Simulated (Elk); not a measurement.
**How Ba2HN absorbs and reflects light**

Wanted: where Ba2HN starts to absorb, how strongly, and its refractive index.

Program: Elk 11.2.3 (patched build). Level of theory: DFT, PBE, all-electron APW+lo, Dirac cores, scalar-relativistic bands, independent-particle optical response without local fields. Results are calculated unless marked as measured.

## (1) Starting point

Symmetry: R-3m, No. 166, trigonal system. Conventional cell: a = 4.026 Å, b = 4.026 Å, c = 20.493 Å, α = 90.00°, β = 90.00°, γ = 120.00°. Nearest to Ba lie 3 N at 2.77 Å and 3 H at 3.01 Å. Nearest to N lie 6 Ba at 2.77 Å. Nearest to H lie 6 Ba at 3.01 Å. Farther neighbours and most contacts between anions are not listed.

## (2) Ground state

The self-consistent density comes first; it also tells whether there is a gap, which decides the occupations and the need for a Drude term.

This step: DFT, PBE, all-electron APW+lo, Dirac cores, scalar-relativistic bands, ground state (Elk 11.2.3 (patched build)).

Contents of elk.in:

```
tasks
  0
  120

xctype
  20

nempty
  14

lorbcnd
  .true.

rgkmax
  7.0

swidth
  0.0018375

maxscl
  100

epsengy
  1e-05

sppath
  './'

avec
  3.804018688906 2.196251214043 12.908719157319
  -3.804018688906 2.196251214043 12.908719157319
  0.000000000000 -4.392502428085 12.908719157319

atoms
  3
  'Ba.in'
  2
  0.759960000000 0.759960000000 0.759960000000   0.000 0.000 0.000
  0.240040000000 0.240040000000 0.240040000000   0.000 0.000 0.000
  'N.in'
  1
  0.500000000000 0.500000000000 0.500000000000   0.000 0.000 0.000
  'H.in'
  1
  0.000000000000 0.000000000000 0.000000000000   0.000 0.000 0.000

ngridk
  9 9 9
```

On the command line:

```bash
OMP_NUM_THREADS=4 elk
```

Numbers of over 12 decimals in the logs are rounded to 6 here.

The program printed:

```text
┌─────────────────────────┐
│ Elk code version 11.2.3 │
└─────────────────────────┘

All units are atomic (Hartree, Bohr, etc.)

┌─────────────────────────────────────────────────┐
│ Ground-state run starting from atomic densities │
└─────────────────────────────────────────────────┘

Lattice vectors :
   3.804018689       2.196251214       12.90871916
  -3.804018689       2.196251214       12.90871916
   0.000000000      -4.392502428       12.90871916

Reciprocal lattice vectors :
  0.8258615192      0.4768113704      0.1622465465
 -0.8258615192      0.4768113704      0.1622465465
 -0.8777929235E-18 -0.9536227409      0.1622465465

Unit cell volume      :    647.0816128
Brillouin zone volume :   0.3833368288

Muffin-tin inner radius fraction :   0.1000000000E-01

Nuclei treated as point charges

Species : 1 (Ba)
 parameters loaded from : Ba.in
 name : barium
 nuclear charge    :   -56.00000000
 electronic charge :    56.00000000
 atomic mass :    250331.8071
 muffin-tin radius :    2.800000000
 number of radial points in muffin-tin :   1393
 inner part over the whole radius :   0.9950032293E-02
 number on inner part of muffin-tin    :    996
 approximate nuclear radius :   0.9171481901E-04
 number of mesh points to nuclear radius :    504
 atomic positions (lattice), magnetic fields (Cartesian) :
  1 :   0.25996000  0.25996000  0.25996000    0.00000000  0.00000000  0.00000000
  2 :  -0.25996000 -0.25996000 -0.25996000    0.00000000  0.00000000  0.00000000

Species : 2 (N)
 parameters loaded from : N.in
 name : nitrogen
 nuclear charge    :   -7.000000000
 electronic charge :    7.000000000
 atomic mass :    25532.65216
 muffin-tin radius :    1.800000000
 number of radial points in muffin-tin :    593
 inner part over the whole radius :   0.9919300552E-02
 number on inner part of muffin-tin    :    407
 approximate nuclear radius :   0.4939692610E-04
 number of mesh points to nuclear radius :    170
 atomic positions (lattice), magnetic fields (Cartesian) :
  1 :   0.00000000  0.00000000  0.00000000    0.00000000  0.00000000  0.00000000

Species : 3 (H)
 parameters loaded from : H.in
 name : hydrogen
 nuclear charge    :   -1.000000000
 electronic charge :    1.000000000
 atomic mass :    1837.362221
 muffin-tin radius :    1.400000000
 number of radial points in muffin-tin :    393
 inner part over the whole radius :   0.9705542320E-02
 number on inner part of muffin-tin    :    258
 approximate nuclear radius :   0.2766748019E-04
 number of mesh points to nuclear radius :     78
 atomic positions (lattice), magnetic fields (Cartesian) :
  1 :   0.50000000  0.50000000  0.50000000    0.00000000  0.00000000  0.00000000

Total number of atoms per unit cell :    4
Total muffin-tin volume :    219.8277099
 ratio of muffin-tin to unit cell volume :   0.3397217686

Spin treatment :
 spin-unpolarised

Number of Bravais lattice symmetries :   12
Number of crystal symmetries         :   12
Crystal has inversion symmetry
Real symmetric eigensolver will be used

k-point grid :      9     9     9
k-point offset :    0.000000000       0.000000000       0.000000000
k-point set is reduced with full crystal symmetry group
Total number of k-points :       85

Muffin-tin radius times maximum |G+k| :    7.000000000
 using average radius
Maximum |G+k| for APW functions       :    3.181818182
Maximum (1/2)|G+k|²                   :    5.061983471
Maximum |G| for potential and density :    12.00000000
Constant for pseudocharge density :    8
 order of it for each species :   15  15  14
 order of it for pair densities of each species (exact exchange by exxq0 0: 15) :   15   5   3
Radial integration step length :    1

G-vector grid sizes :     54    54    54
Number of G-vectors :    18877

Maximum angular momentum used for
 APW functions            :    8
 outer part of muffin-tin :    6
 inner part of muffin-tin :    2

Total nuclear charge    :   -120.0000000
Total core charge       :    74.00000000
Total valence charge    :    46.00000000
Total excess charge     :    0.000000000
Total electronic charge :    120.0000000

Effective Wigner radius, rₛ :    1.087835101

Number of empty states         :     56
Total number of valence states :     80
Total number of core states    :     74

Conduction state local-orbitals added automatically
Third-order local-orbitals added for an l without core states : F
Total number of local-orbitals :    241

Exchange-correlation functional :     20     0     0
 Perdew-Burke-Ernzerhof, Phys. Rev. Lett. 77, 3865 (1996)
 gradient requirement :    1
 generalised gradient approximation (GGA)

Smearing type :    3
 Fermi-Dirac
Smearing width :   0.1837500000E-02
Effective electronic temperature (K) :    580.2366081

Mixing type :    3
 Broyden mixing, J. Phys. A: Math. Gen. 17, L317 (1984)

Kohn-Sham potential initialised from atomic data

┌──────────────────────────────┐
│ Self-consistent loop started │
└──────────────────────────────┘

┌─────────────────┐
│ Loop number : 1 │
└─────────────────┘

Energies :
 Fermi                       :     0.46479305529553E-01
 sum of occupied eigenvalues :     -10059.587317542
 electron kinetic            :      17430.864413573
 core electron kinetic       :      16891.588291686
 Coulomb                     :     -33361.379391907
 Coulomb potential           :     -26952.368281972
 nuclear-nuclear             :     -1342.4989481539
 electron-nuclear            :     -37104.591454737
 Hartree                     :      5085.7110109835
 Madelung                    :     -19885.195250921
 xc potential                :     -538.08344914253
 exchange                    :     -398.07040876166
 correlation                 :     -6.350833
 electron entropic           :    -0.43789611635331E-11
 total energy                :     -16334.936220359

Density of states at Fermi energy :   0.5473497461E-07
 (states/Hartree/unit cell)

Estimated indirect band gap :   0.1158049922
 from k-point 72 to k-point 24
Estimated direct band gap   :   0.1244960955
 at k-point 52

Charges :
 core                        :    74.00000000
 valence                     :    46.00000000
 interstitial                :    4.793013602
 muffin-tins (core leakage)
  species : 1 (Ba)
   atom 1                    :    53.49077350     (  0.5185701255E-05)
   atom 2                    :    53.49077350     (  0.5185701255E-05)
  species : 2 (N)
   atom 1                    :    7.441773378     ( -0.9008678070E-07)
  species : 3 (H)
   atom 1                    :   0.7836660260     (   0.000000000    )
 total in muffin-tins        :    115.2069864
 total calculated charge     :    119.9987801
 total charge                :    120.0000000
 error                       :   0.1219904300E-02

┌─────────────────┐
│ Loop number : 2 │
└─────────────────┘

Energies :
 Fermi                       :     0.47536078288810E-01
 sum of occupied eigenvalues :     -10059.487046202
 electron kinetic            :      17425.896928402
 core electron kinetic       :      16888.408375385
 Coulomb                     :     -33361.414673695
 Coulomb potential           :     -26952.324600264
 nuclear-nuclear             :     -1342.4989481539
 electron-nuclear            :     -37104.700196766
 Hartree                     :      5085.7844712246
 Madelung                    :     -19885.252373563
 xc potential                :     -533.05937434008
 exchange                    :     -398.05669900319
 correlation                 :     -6.351135
 electron entropic           :    -0.43684281218785E-11
 total energy                :     -16339.925579684

Density of states at Fermi energy :   0.5474288003E-07
 (states/Hartree/unit cell)

Estimated indirect band gap :   0.1160004001
 from k-point 72 to k-point 24
Estimated direct band gap   :   0.1252384002
 at k-point 52

Charges :
 core                        :    74.00000000
 valence                     :    46.00000000
 interstitial                :    4.813016316
 muffin-tins (core leakage)
  species : 1 (Ba)
   atom 1                    :    53.49762380     (  0.5181968085E-05)
   atom 2                    :    53.49762380     (  0.5181968085E-05)
  species : 2 (N)
   atom 1                    :    7.408035029     ( -0.8953891095E-07)
  species : 3 (H)
   atom 1                    :   0.7837010537     (   0.000000000    )
 total in muffin-tins        :    115.1869837
 total calculated charge     :    119.9987906
 total charge                :    120.0000000
 error                       :   0.1209350458E-02

RMS change in Kohn-Sham potential (target) :    41.92081133     (  0.1000000000E-05)
Absolute change in total energy (target)   :    4.989359325     (  0.1000000000E-04)

[... 24 loops left out ...]

┌──────────────────┐
│ Loop number : 27 │
└──────────────────┘

Energies :
 Fermi                       :     0.240652
 sum of occupied eigenvalues :     -10045.063151988
 electron kinetic            :      17431.527298390
 core electron kinetic       :      16890.966192358
 Coulomb                     :     -33361.666243357
 Coulomb potential           :     -26949.147605418
 nuclear-nuclear             :     -1342.4989481539
 electron-nuclear            :     -37107.974058237
 Hartree                     :      5088.8067630332
 Madelung                    :     -19887.092440648
 xc potential                :     -527.44284495954
 exchange                    :     -397.64978224802
 correlation                 :     -6.366503
 electron entropic           :    -0.40069986075395E-07
 total energy                :     -16334.155229955

Density of states at Fermi energy :   0.8764168619E-03
 (states/Hartree/unit cell)

Estimated indirect band gap :   0.4319214425E-01
 from k-point 71 to k-point 24
Estimated direct band gap   :   0.5022469766E-01
 at k-point 75

Charges :
 core                        :    74.00000000
 valence                     :    46.00000000
 interstitial                :    5.419958066
 muffin-tins (core leakage)
  species : 1 (Ba)
   atom 1                    :    53.76984206     (  0.5087366667E-05)
   atom 2                    :    53.76984206     (  0.5087366667E-05)
  species : 2 (N)
   atom 1                    :    6.316895449     ( -0.8415078145E-07)
  species : 3 (H)
   atom 1                    :   0.7234623656     (   0.000000000    )
 total in muffin-tins        :    114.5800419
 total calculated charge     :    119.9993327
 total charge                :    120.0000000
 error                       :   0.6673046722E-03

RMS change in Kohn-Sham potential (target) :   0.5049745634E-06 (  0.1000000000E-05)
Absolute change in total energy (target)   :   0.1392618287E-06 (  0.1000000000E-04)

Convergence targets achieved

┌──────────────────┐
│ Loop number : 28 │
└──────────────────┘

Energies :
 Fermi                       :     0.240652
 sum of occupied eigenvalues :     -10045.063151993
 electron kinetic            :      17431.527298363
 core electron kinetic       :      16890.966192339
 Coulomb                     :     -33361.666243340
 Coulomb potential           :     -26949.147605409
 nuclear-nuclear             :     -1342.4989481539
 electron-nuclear            :     -37107.974058213
 Hartree                     :      5088.8067630269
 Madelung                    :     -19887.092440635
 xc potential                :     -527.44284494641
 exchange                    :     -397.64978225151
 correlation                 :     -6.366503
 electron entropic           :    -0.40069978042941E-07
 total energy                :     -16334.155229968

Density of states at Fermi energy :   0.8764166712E-03
 (states/Hartree/unit cell)

Estimated indirect band gap :   0.4319214510E-01
 from k-point 71 to k-point 24
Estimated direct band gap   :   0.5022469847E-01
 at k-point 75

Charges :
 core                        :    74.00000000
 valence                     :    46.00000000
 interstitial                :    5.419958059
 muffin-tins (core leakage)
  species : 1 (Ba)
   atom 1                    :    53.76984206     (  0.5087367072E-05)
   atom 2                    :    53.76984206     (  0.5087367072E-05)
  species : 2 (N)
   atom 1                    :    6.316895459     ( -0.8415021391E-07)
  species : 3 (H)
   atom 1                    :   0.7234623650     (   0.000000000    )
 total in muffin-tins        :    114.5800419
 total calculated charge     :    119.9993327
 total charge                :    120.0000000
 error                       :   0.6673046869E-03

┌──────────────────────────────┐
│ Self-consistent loop stopped │
└──────────────────────────────┘

Wrote STATE.OUT
```

It took 91 s on 4 threads of Arm Neoverse V2, shared host; peak memory 0.3 GiB; 5.5 min of CPU time.

Read-outs, printed or worked out from the files:

| Quantity | Value |
| --- | --- |
| total energy | -16334 Ha |
| Fermi energy | 6.548 eV |
| DOS at the Fermi level | 3.22e-5 states/eV/cell |
| gap on the k-mesh | 1.175 eV |
| direct gap on the mesh | 1.367 eV |

There is a gap, 1.18 eV on this mesh (points off the mesh can give less), so no carriers' term is needed.

## (3) Independent particles

With the density converged, the vertical transitions are summed over the zone.

This step: DFT, PBE, all-electron APW+lo, Dirac cores, scalar-relativistic bands, independent-particle optical response without local fields (Elk 11.2.3 (patched build)).

Changes to elk.in since step 2:

```diff
@@ -1,4 +1,7 @@
 tasks
-  0
-  120
+  121
+
+optcomp
+  1 1
+  3 3
 
@@ -17,9 +20,7 @@
 swidth
-  0.0018375
+  0.0036749
 
-maxscl
-  100
-
-epsengy
-  1e-05
+wplot
+  400 100 0
+  0.0 0.80849
```

On the command line:

```bash
OMP_NUM_THREADS=4 elk
```

The program printed:

```text
┌─────────────────────────────────┐
│ Elk code version 11.2.3 started │
└─────────────────────────────────┘

Info(readinput): the functional depends on the density's gradient
 muffin-tin radial points multiplied by    2.00000
 (not where nrmtscf is given)

┌────────────────────┐
│ Current task : 121 │
└────────────────────┘

Info(findsymcrys): atomic basis shift (lattice) :
  0.5000000000      0.5000000000      0.5000000000
See GEOMETRY.OUT for new atomic positions

Info(dielectric):
 dielectric tensor written to EPSILON_ij.OUT
 optical conductivity written to SIGMA_ij.OUT
 for components
  i = 1, j = 1
  i = 3, j = 3

┌──────────────────┐
│ Elk code stopped │
└──────────────────┘
```

Run time: 6.9 s. Hardware: 4 threads; peak memory 0.07 GiB.

Numbers from this step:

* electronic dielectric constant ε∞, mean over x, y and z (by symmetry where fewer were run): 7.138
* main peak of Im epsilon, first axis: 3.107 eV

[end of part 1 of 2]

[Machine, clock and banner lines and Python warnings are left out of the logs.]

[Logs are printed without paths, hosts, clocks, repeated set-up lines and the standing remarks that a program may print on its own settings, such as how far it seeks lower states.]

[Hosts, paths, dates, database ids (printed as entryN), source tags and the programs' standing remarks are cut or masked in the printed files.]
